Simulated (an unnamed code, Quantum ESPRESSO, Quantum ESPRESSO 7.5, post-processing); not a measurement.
## Charging Cu(100), 5 layers

Wanted: the capacitance of Cu(100), 5 layers by the effective screening medium.

Calculated with Quantum ESPRESSO 7.5; plane-wave DFT, PBE, GBRV ultrasoft pseudopotentials (geometry by the unnamed code with PAW datasets; geometry under PBE).

Experimental background.

For Cu (clean (100) face), “Anisotropic work function of elemental crystals” (2019, arxiv:1902.07811) quotes earlier work: work function (clean (100) face) 4.73 eV.

Report form: the programs' logs are mostly left out.

## 1. The starting structure

The cell holds 5 atoms: 5 Cu. Its edges and angles: a = 2.553 Å, b = 2.553 Å, c = 22.220 Å, α = 90.0°, β = 90.0°, γ = 90.0°. It derives from Cu. Vacuum lies along c.

## 2. Relaxation with the unnamed code

The geometry comes first, from a plane-wave PAW code, so that the later runs on this slab share one structure.

Input file input.yaml:

```yaml
crystal:
  lattice:
    - [2.5526554801, 0.0, 0.0]
    - [0.0, 2.5526554801, 0.0]
    - [0.0, 0.0, 22.22]
  atoms:
    - { symbol: Cu, position: [0.0, 0.0, 0.3375337534] }
    - { symbol: Cu, position: [0.5, 0.5, 0.4187668767] }
    - { symbol: Cu, position: [0.0, 0.0, 0.5] }
    - { symbol: Cu, position: [0.5, 0.5, 0.5812331233] }
    - { symbol: Cu, position: [0.0, 0.0, 0.6624662466] }
kpoints:
  mp_grid: { grid: [10, 10, 1] }
hamiltonian:
  xc: pbe
scf:
  occupations: { method: fermi_dirac, width: 0.1 }
  convergence: { dr2_threshold: 1.0e-08 }
efield:
  axis: 3
  dipole_correction: true
  ramp_position: 0.97
  ramp_width: 0.04
relax:
  f_tol: 0.01
  constraints: [{ sites: [0, 1, 2] }]
output:
  write_potential: true
  write_density: true
  volumetric_format: npy
```

Run with:

```console
$ dft run input.yaml --threads 4 --pin off --max-ram 8192MiB --backend cpu --events-out ev --progress --plain --runs-dir out
```

Elapsed: 14 s, on 4 threads of Arm Neoverse V2, shared host; peak memory 0.51 GiB.

The steps of the relaxation:

| step | energy less that of the first step (eV) | largest force component (eV/Å) |
| --- | --- | --- |
| 1 | 0.0000 | 0.2219 |
| 2 | -0.0020 | 0.1438 |
| 3 | -0.0035 | 0.0030 |

Forces are held to the 8 operations that the run works with; a distortion that breaks them can't arise in this run.

The atoms that moved most (Å):

| atom | dx | dy | dz | length |
| --- | --- | --- | --- | --- |
| Cu4 | 0.000 | 0.000 | 0.027 | 0.027 |
| Cu5 | 0.000 | 0.000 | -0.009 | 0.009 |

The relaxed structure:

```xyz
5
Lattice="2.5527 0.0000 0.0000 0.0000 2.5527 0.0000 0.0000 0.0000 22.2200" Properties=species:S:1:pos:R:3
Cu    0.0000    0.0000    7.5000
Cu    1.2763    1.2763    9.3050
Cu    0.0000    0.0000   11.1100
Cu    1.2763    1.2763   12.9416
Cu    0.0000    0.0000   14.7114
```

 Held were the atoms numbered 1, 2 and 3; the forces quoted are those on the free ones.

This step gave:

* free energy: -33124.6755 eV
* energy at zero smearing: -33124.6470 eV
* smearing term TS: 0.05719 eV
* Fermi energy: 4.270 eV
* symmetry operations: 8
* work function of the upper face: 4.450 eV
* work function of the lower face: 4.465 eV
* dipole along the normal: 5.31e-4 e·Å

## 3. Self-consistent run: charge -0.0195 e

ESM with bc3 puts vacuum below and a metal electrode at the cell's upper end, z = c/2, which holds the counter charge and sets the zero of potential. tot_charge counts missing electrons, so a negative value adds electrons. The energies and forces that the log prints for charged cells are not used here.

Level of this step: plane-wave DFT, PBE, GBRV ultrasoft pseudopotentials (Quantum ESPRESSO 7.5).

Input file q0.in:

```
&control
  prefix = 'q0'
  outdir = './out'
  pseudo_dir = './pseudo'
  calculation = 'scf'
  tprnfor = .true.
/
&system
  ibrav = 0
  nat = 5
  ntyp = 1
  ecutwfc = 40
  ecutrho = 200
  occupations = 'smearing'
  smearing = 'mv'
  degauss = 0.02
  assume_isolated = 'esm'
  esm_bc = 'bc3'
  tot_charge = -0.0195
/
&electrons
  conv_thr = 1e-08
  mixing_beta = 0.4
  electron_maxstep = 120
  mixing_mode = 'local-TF'
/
ATOMIC_SPECIES
  Cu  63.5460  cu_pbe_v1.2.uspp.F.UPF
CELL_PARAMETERS angstrom
  2.55265548010000 0.00000000000000 0.00000000000000
  0.00000000000000 2.55265548010000 0.00000000000000
  0.00000000000000 0.00000000000000 22.22000000000000
ATOMIC_POSITIONS crystal
  Cu  0.000000000000 0.000000000000 -0.049761227047
  Cu  0.500000000000 0.500000000000 0.031471896253
  Cu  0.000000000000 0.000000000000 0.112705019553
  Cu  0.500000000000 0.500000000000 0.195136267687
  Cu  0.000000000000 0.000000000000 0.274783729297
K_POINTS automatic
  10 10 1 0 0 0
```

Run with:

```console
$ OMP_NUM_THREADS=1 mpirun -n 4 pw.x -nk 4 -in q0.in > q0.out
```

This step gave:

| Quantity | Value |
| --- | --- |
| Fermi energy | -2.596 eV |
| vacuum line at the lower end of the cell, over the Fermi level | 4.451 eV |
| slope of the potential above | -0.5385 eV/Å |
| vacuum line at the upper end of the cell, over the Fermi level | 2.597 eV |

Electrostatic potential energy of an electron; zero at the Fermi level. Table of potential energy, planar mean by z:

| z (Å) | potential energy, planar mean (eV) |
| --- | --- |
| -11.0 | 4.45 |
| -10.5 | 4.45 |
| -10.0 | 4.45 |
| -9.5 | 4.45 |
| -9.0 | 4.45 |
| -8.5 | 4.45 |
| -8.0 | 4.45 |
| -7.5 | 4.45 |
| -7.0 | 4.45 |
| -6.5 | 4.45 |
| -6.0 | 4.45 |
| -5.5 | 4.45 |
| -5.0 | 4.45 |
| -4.5 | 4.44 |
| -4.0 | 4.42 |
| -3.5 | 4.37 |
| -3.0 | 4.16 |
| -2.5 | 3.41 |
| -2.0 | 0.708 |
| -1.5 | -10.6 |
| -1.0 | -19.4 |
| -0.5 | -4.63 |
| 0.0 | -2.97 |
| 0.5 | -17.7 |
| 1.0 | -14.5 |
| 1.5 | -2.01 |
| 2.0 | -7.41 |
| 2.5 | -20.4 |
| 3.0 | -7.63 |
| 3.5 | -1.77 |
| 4.0 | -13.3 |
| 4.5 | -18.6 |
| 5.0 | -3.79 |
| 5.5 | -4.81 |
| 6.0 | -19.5 |
| 6.5 | -10.8 |
| 7.0 | 0.719 |
| 7.5 | 3.33 |
| 8.0 | 3.90 |
| 8.5 | 3.89 |
| 9.0 | 3.70 |
| 9.5 | 3.46 |
| 10.0 | 3.19 |
| 10.5 | 2.93 |

The run needed 39 iterations to bring the estimated error under 1e-08 Ry.

Inside the slab this potential holds the local part of the pseudopotentials, which can be repulsive at the nuclei; only its value in the vacuum has a meaning of its own.

Gauss's law asks for a slope of 180.95 q/A = -0.542 eV/Å in the gap; the run gives -0.539.

## 4. SCF with pw.x: charge -0.0098 e

The charge is stepped; where the run before has converged, its density is the start.

q1.in is the input of step 3 with these lines changed:

```diff
@@ -1,3 +1,3 @@
 &control
-  prefix = 'q0'
+  prefix = 'q1'
   outdir = './out'
@@ -18,3 +18,3 @@
   esm_bc = 'bc3'
-  tot_charge = -0.0195
+  tot_charge = -0.0098
 /
@@ -25,2 +25,3 @@
   mixing_mode = 'local-TF'
+  startingpot = 'file'
 /
```

Run with:

```console
$ cp -r out/q0.save out/q1.save
$ OMP_NUM_THREADS=1 mpirun -n 4 pw.x -nk 4 -in q1.in > q1.out
```

This step gave:

| Item | Value |
| --- | --- |
| Fermi energy | -3.499 eV |
| vacuum line at the lower end of the cell, over the Fermi level | 4.458 eV |
| slope of the potential above | -0.2702 eV/Å |
| vacuum line at the upper end of the cell, over the Fermi level | 3.500 eV |

The electrode's potential over the Fermi level goes from 2.597 to 3.500 eV, the far face's from 4.451 to 4.458 eV.

## 5. Ground state

q2.in is the input of step 4 with these lines changed:

```diff
@@ -1,3 +1,3 @@
 &control
-  prefix = 'q1'
+  prefix = 'q2'
   outdir = './out'
@@ -18,3 +18,3 @@
   esm_bc = 'bc3'
-  tot_charge = -0.0098
+  tot_charge = 0.0
 /
```

Run with:

```console
$ cp -r out/q1.save out/q2.save
$ OMP_NUM_THREADS=1 mpirun -n 4 pw.x -nk 4 -in q2.in > q2.out
```

Read from the output:

* Fermi energy: -4.433 eV
* vacuum line at the lower end of the cell, over the Fermi level: 4.451 eV
* slope of the potential above: 0.001374 eV/Å
* vacuum line at the upper end of the cell, over the Fermi level: 4.434 eV

The run needed 16 iterations to bring the estimated error under 1e-08 Ry.

The electrode's potential over the Fermi level goes from 3.500 to 4.434 eV, the far face's from 4.458 to 4.451 eV.

## 6. SCF with pw.x: charge 0.0098 e

q3.in is the input of step 5 with these lines changed:

```diff
@@ -1,3 +1,3 @@
 &control
-  prefix = 'q2'
+  prefix = 'q3'
   outdir = './out'
@@ -18,3 +18,3 @@
   esm_bc = 'bc3'
-  tot_charge = 0.0
+  tot_charge = 0.0098
 /
```

Run with:

```console
$ cp -r out/q2.save out/q3.save
$ OMP_NUM_THREADS=1 mpirun -n 4 pw.x -nk 4 -in q3.in > q3.out
```

Read from the output:

```
Fermi energy                                                   : -5.386 eV
vacuum line at the lower end of the cell, over the Fermi level : 4.453 eV
slope of the potential above                                   : 0.2731 eV/Å
vacuum line at the upper end of the cell, over the Fermi level : 5.386 eV
```

The electrode's potential over the Fermi level goes from 4.434 to 5.386 eV, the far face's from 4.451 to 4.453 eV.

## 7. SCF with pw.x: charge 0.0195 e

q4.in is the input of step 6 with these lines changed:

```diff
@@ -1,3 +1,3 @@
 &control
-  prefix = 'q3'
+  prefix = 'q4'
   outdir = './out'
@@ -18,3 +18,3 @@
   esm_bc = 'bc3'
-  tot_charge = 0.0098
+  tot_charge = 0.0195
 /
```

Run with:

```console
$ cp -r out/q3.save out/q4.save
$ OMP_NUM_THREADS=1 mpirun -n 4 pw.x -nk 4 -in q4.in > q4.out
```

This step gave:

| Item | Value |
| --- | --- |
| Fermi energy | -6.343 eV |
| vacuum line at the lower end of the cell, over the Fermi level | 4.455 eV |
| slope of the potential above | 0.5423 eV/Å |
| vacuum line at the upper end of the cell, over the Fermi level | 6.344 eV |

The electrode's potential over the Fermi level goes from 5.386 to 6.344 eV, the far face's from 4.453 to 4.455 eV.

## 8. Ground state: charge 0.0391 e

q5.in is the input of step 7 with these lines changed:

```diff
@@ -1,3 +1,3 @@
 &control
-  prefix = 'q4'
+  prefix = 'q5'
   outdir = './out'
@@ -18,3 +18,3 @@
   esm_bc = 'bc3'
-  tot_charge = 0.0195
+  tot_charge = 0.0391
 /
```

Run with:

```console
$ cp -r out/q4.save out/q5.save
$ OMP_NUM_THREADS=1 mpirun -n 4 pw.x -nk 4 -in q5.in > q5.out
```

Read from the output:

| Item | Value |
| --- | --- |
| Fermi energy | -8.318 eV |
| slope of the potential above | 1.086 eV/Å |
| vacuum line at the upper end of the cell, over the Fermi level | 8.319 eV |

The electrode's potential over the Fermi level goes from 6.344 to 8.319 eV, the far face's from 4.455 to 4.455 eV.

Gauss's law asks for a slope of 180.95 q/A = 1.086 eV/Å in the gap; the run gives 1.086.

Each curve counts from the Fermi level of its own run.

The potential energy (potential at -0.0195 e) oscillates, so the rows of the table below give means over windows of 1.85 Å about each position, cut where the curve ends. Its maxima inside the range that stand out by 2 % of the span (Å: eV): -0.2: -1.69, 1.6: -1.75, 3.5: -1.59, 5.2: -2.01, 8.2: 3.94. Its minima: -1.2: -20.3, 0.7: -20.7, 2.5: -20.5, 4.3: -20.5, 6.1: -20.4.

The runs together. Table of potential energy by z; means over each step:

| z (Å) | potential at -0.0195 e (eV) | potential at -0.0098 e (eV) | potential at 0 e (eV) | potential at 0.0098 e (eV) | potential at 0.0195 e (eV) | potential at 0.0391 e (eV) |
| --- | --- | --- | --- | --- | --- | --- |
| -10.18 | 4.45 | 4.46 | 4.45 | 4.45 | 4.46 | 4.46 |
| -8.33 | 4.45 | 4.46 | 4.45 | 4.45 | 4.46 | 4.46 |
| -6.48 | 4.45 | 4.46 | 4.45 | 4.45 | 4.45 | 4.45 |
| -4.63 | 4.44 | 4.45 | 4.44 | 4.44 | 4.44 | 4.45 |
| -2.79 | 3.33 | 3.34 | 3.33 | 3.34 | 3.34 | 3.34 |
| -0.94 | -9.66 | -9.65 | -9.66 | -9.65 | -9.65 | -9.65 |
| 0.91 | -10.0 | -10.0 | -10.0 | -10.0 | -10.0 | -10.0 |
| 2.76 | -9.90 | -9.89 | -9.89 | -9.89 | -9.88 | -9.88 |
| 4.61 | -10.2 | -10.2 | -10.2 | -10.2 | -10.1 | -10.1 |
| 6.46 | -8.51 | -8.51 | -8.50 | -8.50 | -8.50 | -8.48 |
| 8.31 | 3.75 | 3.94 | 4.15 | 4.37 | 4.60 | 5.09 |
| 10.16 | 3.13 | 3.77 | 4.43 | 5.11 | 5.80 | 7.24 |

## 9. Potential against charge, and the capacitance

Read from the output:

- mean capacitance (straight-line fit): 2.516 μF/cm²
- effective gap ε₀/C: 3.519 Å

Electrode's potential less the Fermi level against charge of the slab:

| charge of the slab (1e13 e/cm²) | electrode's potential less the Fermi level (eV) |
| --- | --- |
| -2.99 | 2.60 |
| -1.50 | 3.50 |
| 0.00 | 4.43 |
| 1.50 | 5.39 |
| 2.99 | 6.34 |
| 6.00 | 8.32 |

Table of differential capacitance by charge of the slab:

| charge of the slab (1e13 e/cm²) | differential capacitance (μF/cm²) |
| --- | --- |
| -2.25 | 2.64 |
| -0.75 | 2.58 |
| 0.75 | 2.53 |
| 2.25 | 2.49 |
| 4.50 | 2.44 |

## 10. SCF with pw.x: constant Fermi level -4.5 eV

GC-SCF turns the question round: the Fermi level is set (gcscf_mu, against the electrode) and the charge is found.

mu0.in is the input of step 8 with these lines changed:

```diff
@@ -1,3 +1,3 @@
 &control
-  prefix = 'q5'
+  prefix = 'mu0'
   outdir = './out'
@@ -18,10 +18,14 @@
   esm_bc = 'bc3'
-  tot_charge = 0.0391
+  lgcscf = .true.
+  gcscf_mu = -4.5
+  gcscf_conv_thr = 0.001
 /
 &electrons
-  conv_thr = 1e-08
-  mixing_beta = 0.4
-  electron_maxstep = 120
-  mixing_mode = 'local-TF'
-  startingpot = 'file'
+  conv_thr = 1e-09
+  mixing_beta = 0.2
+  electron_maxstep = 160
+  mixing_mode = 'TF'
+  diagonalization = 'rmm-davidson'
+  diago_rmm_conv = .false.
+  diago_full_acc = .true.
 /
```

Run with:

```console
$ OMP_NUM_THREADS=1 mpirun -n 4 pw.x -nk 4 -in mu0.in > mu0.out
```

This step gave:

- Fermi energy: -4.499 eV
- charge found by GC-SCF: 7.08e-4 e
- vacuum line at the lower end of the cell, over the Fermi level: 4.450 eV
- slope of the potential above: 0.02101 eV/Å
- vacuum line at the upper end of the cell, over the Fermi level: 4.500 eV

The potential energy, planar mean oscillates, so the rows of the table below give means over windows of 1.85 Å about each position, cut where the curve ends. Its maxima inside the range that stand out by 2 % of the span (Å: eV): -0.2: -1.69, 1.6: -1.75, 3.5: -1.59, 5.2: -2.01. Its minima: -1.2: -20.3, 0.7: -20.7, 2.5: -20.5, 4.3: -20.5, 6.1: -20.4.

Electrostatic potential energy of an electron; zero at the Fermi level. Table of potential energy, planar mean by z; means over each step:

z (Å), potential energy, planar mean (eV) and a bar from the least value:
```
   -10.18        4.5 ##############################
    -8.33        4.4 ##############################
    -6.48        4.4 ##############################
    -4.63        4.4 ##############################
    -2.79        3.3 ############################
    -0.94       -9.7 #
     0.91      -10.0 
     2.76       -9.9 #
     4.61      -10.2 
     6.46       -8.5 ###
     8.31        4.2 #############################
    10.16        4.5 ##############################
```

Gauss's law asks for a slope of 180.95 q/A = 0.020 eV/Å in the gap; the run gives 0.021.

## 11. Self-consistent run: constant Fermi level -5.0 eV

mu1.in is the input of step 10 with these lines changed:

```diff
@@ -1,3 +1,3 @@
 &control
-  prefix = 'mu0'
+  prefix = 'mu1'
   outdir = './out'
@@ -19,3 +19,3 @@
   lgcscf = .true.
-  gcscf_mu = -4.5
+  gcscf_mu = -5.0
   gcscf_conv_thr = 0.001
```

Run with:

```console
$ OMP_NUM_THREADS=1 mpirun -n 4 pw.x -nk 4 -in mu1.in > mu1.out
```

Numbers from this step:

| Quantity | Value |
| --- | --- |
| Fermi energy | -4.999 eV |
| charge found by GC-SCF | 0.005879 e |
| vacuum line at the lower end of the cell, over the Fermi level | 4.447 eV |
| slope of the potential above | 0.1644 eV/Å |
| vacuum line at the upper end of the cell, over the Fermi level | 5.000 eV |

Gauss's law asks for a slope of 180.95 q/A = 0.163 eV/Å in the gap; the run gives 0.164.

## 12. Self-consistent run: between two electrodes with a field of 0.004 Ry/bohr

bc2 puts electrodes at both ends of the cell; esm_efield times the cell length sets the bias between them, and the slab stays neutral.

Input file bc2.in:

```
&control
  prefix = 'bc2'
  outdir = './out'
  pseudo_dir = './pseudo'
  calculation = 'scf'
  tprnfor = .true.
/
&system
  ibrav = 0
  nat = 5
  ntyp = 1
  ecutwfc = 40
  ecutrho = 200
  occupations = 'smearing'
  smearing = 'mv'
  degauss = 0.02
  assume_isolated = 'esm'
  esm_bc = 'bc2'
  esm_efield = 0.004
/
&electrons
  conv_thr = 1e-07
  mixing_beta = 0.4
  electron_maxstep = 120
  mixing_mode = 'local-TF'
/
ATOMIC_SPECIES
  Cu  63.5460  cu_pbe_v1.2.uspp.F.UPF
CELL_PARAMETERS angstrom
  2.55265548010000 0.00000000000000 0.00000000000000
  0.00000000000000 2.55265548010000 0.00000000000000
  0.00000000000000 0.00000000000000 22.22000000000000
ATOMIC_POSITIONS crystal
  Cu  0.000000000000 0.000000000000 -0.162272478172
  Cu  0.500000000000 0.500000000000 -0.081039354872
  Cu  0.000000000000 0.000000000000 0.000193768428
  Cu  0.500000000000 0.500000000000 0.082625016562
  Cu  0.000000000000 0.000000000000 0.162272478172
K_POINTS automatic
  10 10 1 0 0 0
```

Run with:

```console
$ OMP_NUM_THREADS=1 mpirun -n 4 pw.x -nk 4 -in bc2.in > bc2.out
```

Numbers from this step:

```
Fermi energy                                                   : -3.307 eV
slope of the potential below                                   : -0.1898 eV/Å
vacuum line at the lower end of the cell, over the Fermi level : 5.592 eV
slope of the potential above                                   : -0.1895 eV/Å
vacuum line at the upper end of the cell, over the Fermi level : 3.307 eV
```

[end of part 1 of 2]

[Logs are printed without paths, hosts, clocks, repeated set-up lines and the standing remarks that a program may print on its own settings, such as how far it seeks lower states.]

[Hosts, paths, dates, database ids (printed as entryN), source tags and the programs' standing remarks are cut or masked in the printed files.]

[Maps of the electrostatic potential energy from the unnamed code leave out the sawtooth potential of an applied field or a dipole correction, so their vacuum need not be flat; planar profiles and work functions include it.]
